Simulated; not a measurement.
# PbSe (Clausthalite, Fm-3m): heat capacity C_V against temperature, fitted and tested on a withheld row

System: PbSe (Clausthalite, Fm-3m), 1 Pb and 1 Se in the cell. Cell as run: a = 4.397, b = 4.397, c = 4.397 Å, angles 60.0, 60.0, 60.0°, 2 atoms. From the study “PbSe (Clausthalite, Fm-3m): phonons and vibrational spectra”.

Method: DFT PBE, scalar-relativistic, plane waves, PAW. Settings shared by all rows: cutoff 420 eV, 12×12×12 k-mesh, 4×4×4 q-mesh, fixed occupations. Without the field, the optical modes at Γ form one degenerate level at 30 cm⁻¹. With the macroscopic field of the longitudinal modes the top of the zone-centre spectrum lies at 132 cm⁻¹, against 30 cm⁻¹ without it. Spin-orbit coupling is left out, which can matter for the heavy elements here. These are harmonic frequencies at zero temperature: anharmonic shifts, linewidths and thermal expansion are left out.

Harmonic thermodynamic functions per atom, from the density of states. Interpolated from a 4×4×4 q mesh.

The table, with one value held back:

```tsv
temperature (K)	heat capacity C_V (J/mol-atom/K)
0	0.00
50	16.90
100	22.31
200	?
300	24.62
400	24.76
500	24.82
600	24.86
700	24.88
800	24.90
900	24.91
1000	24.91
```

Fit the rows given and predict the heat capacity C_V at temperature = 200 K.

**Law.** At high temperature the harmonic heat capacity approaches 3R as C_V = 3R (1 − Θ²/20T² + b/T⁴), a parabola in 1/T², with Θ the second-moment Debye temperature. Only rows above 0.85 × 3R are used. In symbols, C_V = c0 + c1 w + c2 w², w = 10⁴/T², with heat capacity C_V in J/mol-atom/K.

**Fit.** Least squares on 9 rows gives c0 = 24.942, c1 = -2.9429 and c2 = 0.31085.

```tsv
temperature (K)	w	computed	fit	computed − fit
100	1	22.31	22.310	0.000
300	0.11111	24.62	24.619	0.001
400	0.0625	24.76	24.759	0.001
500	0.04	24.82	24.825	-0.005
600	0.027778	24.86	24.860	0.000
700	0.020408	24.88	24.882	-0.002
800	0.015625	24.90	24.896	0.004
900	0.012346	24.91	24.906	0.004
1000	0.01	24.91	24.913	-0.003
```

The intercept, 24.94, stands against 3R = 24.94 J/(mol K). From the linear term, Θ = √(−20 × 10⁴ c1 / c0) = 154 K.

**Prediction.** At temperature = 200 K, w = 0.25, so the law predicts 24.226 J/mol-atom/K. The computed value is 24.23 J/mol-atom/K, within one unit of its last digit of the prediction. The row lies between fitted rows, so this is an interpolation. The miss is of the size of the rounding of the printed values.

Cost of the run (DFPT phonons, PBE, PbSe, 2 atoms, k-mesh 12×12×12, cutoff 420 eV, q-mesh 4×4×4): 6.3 min of wall time on 4 threads of Arm Neoverse V2, shared host.

[Logs are printed without paths, hosts, clocks, repeated set-up lines and the standing remarks that a program may print on its own settings, such as how far it seeks lower states.]

[Hosts, paths, dates, database ids (printed as entryN), source tags and the programs' standing remarks are cut or masked in the printed files.]
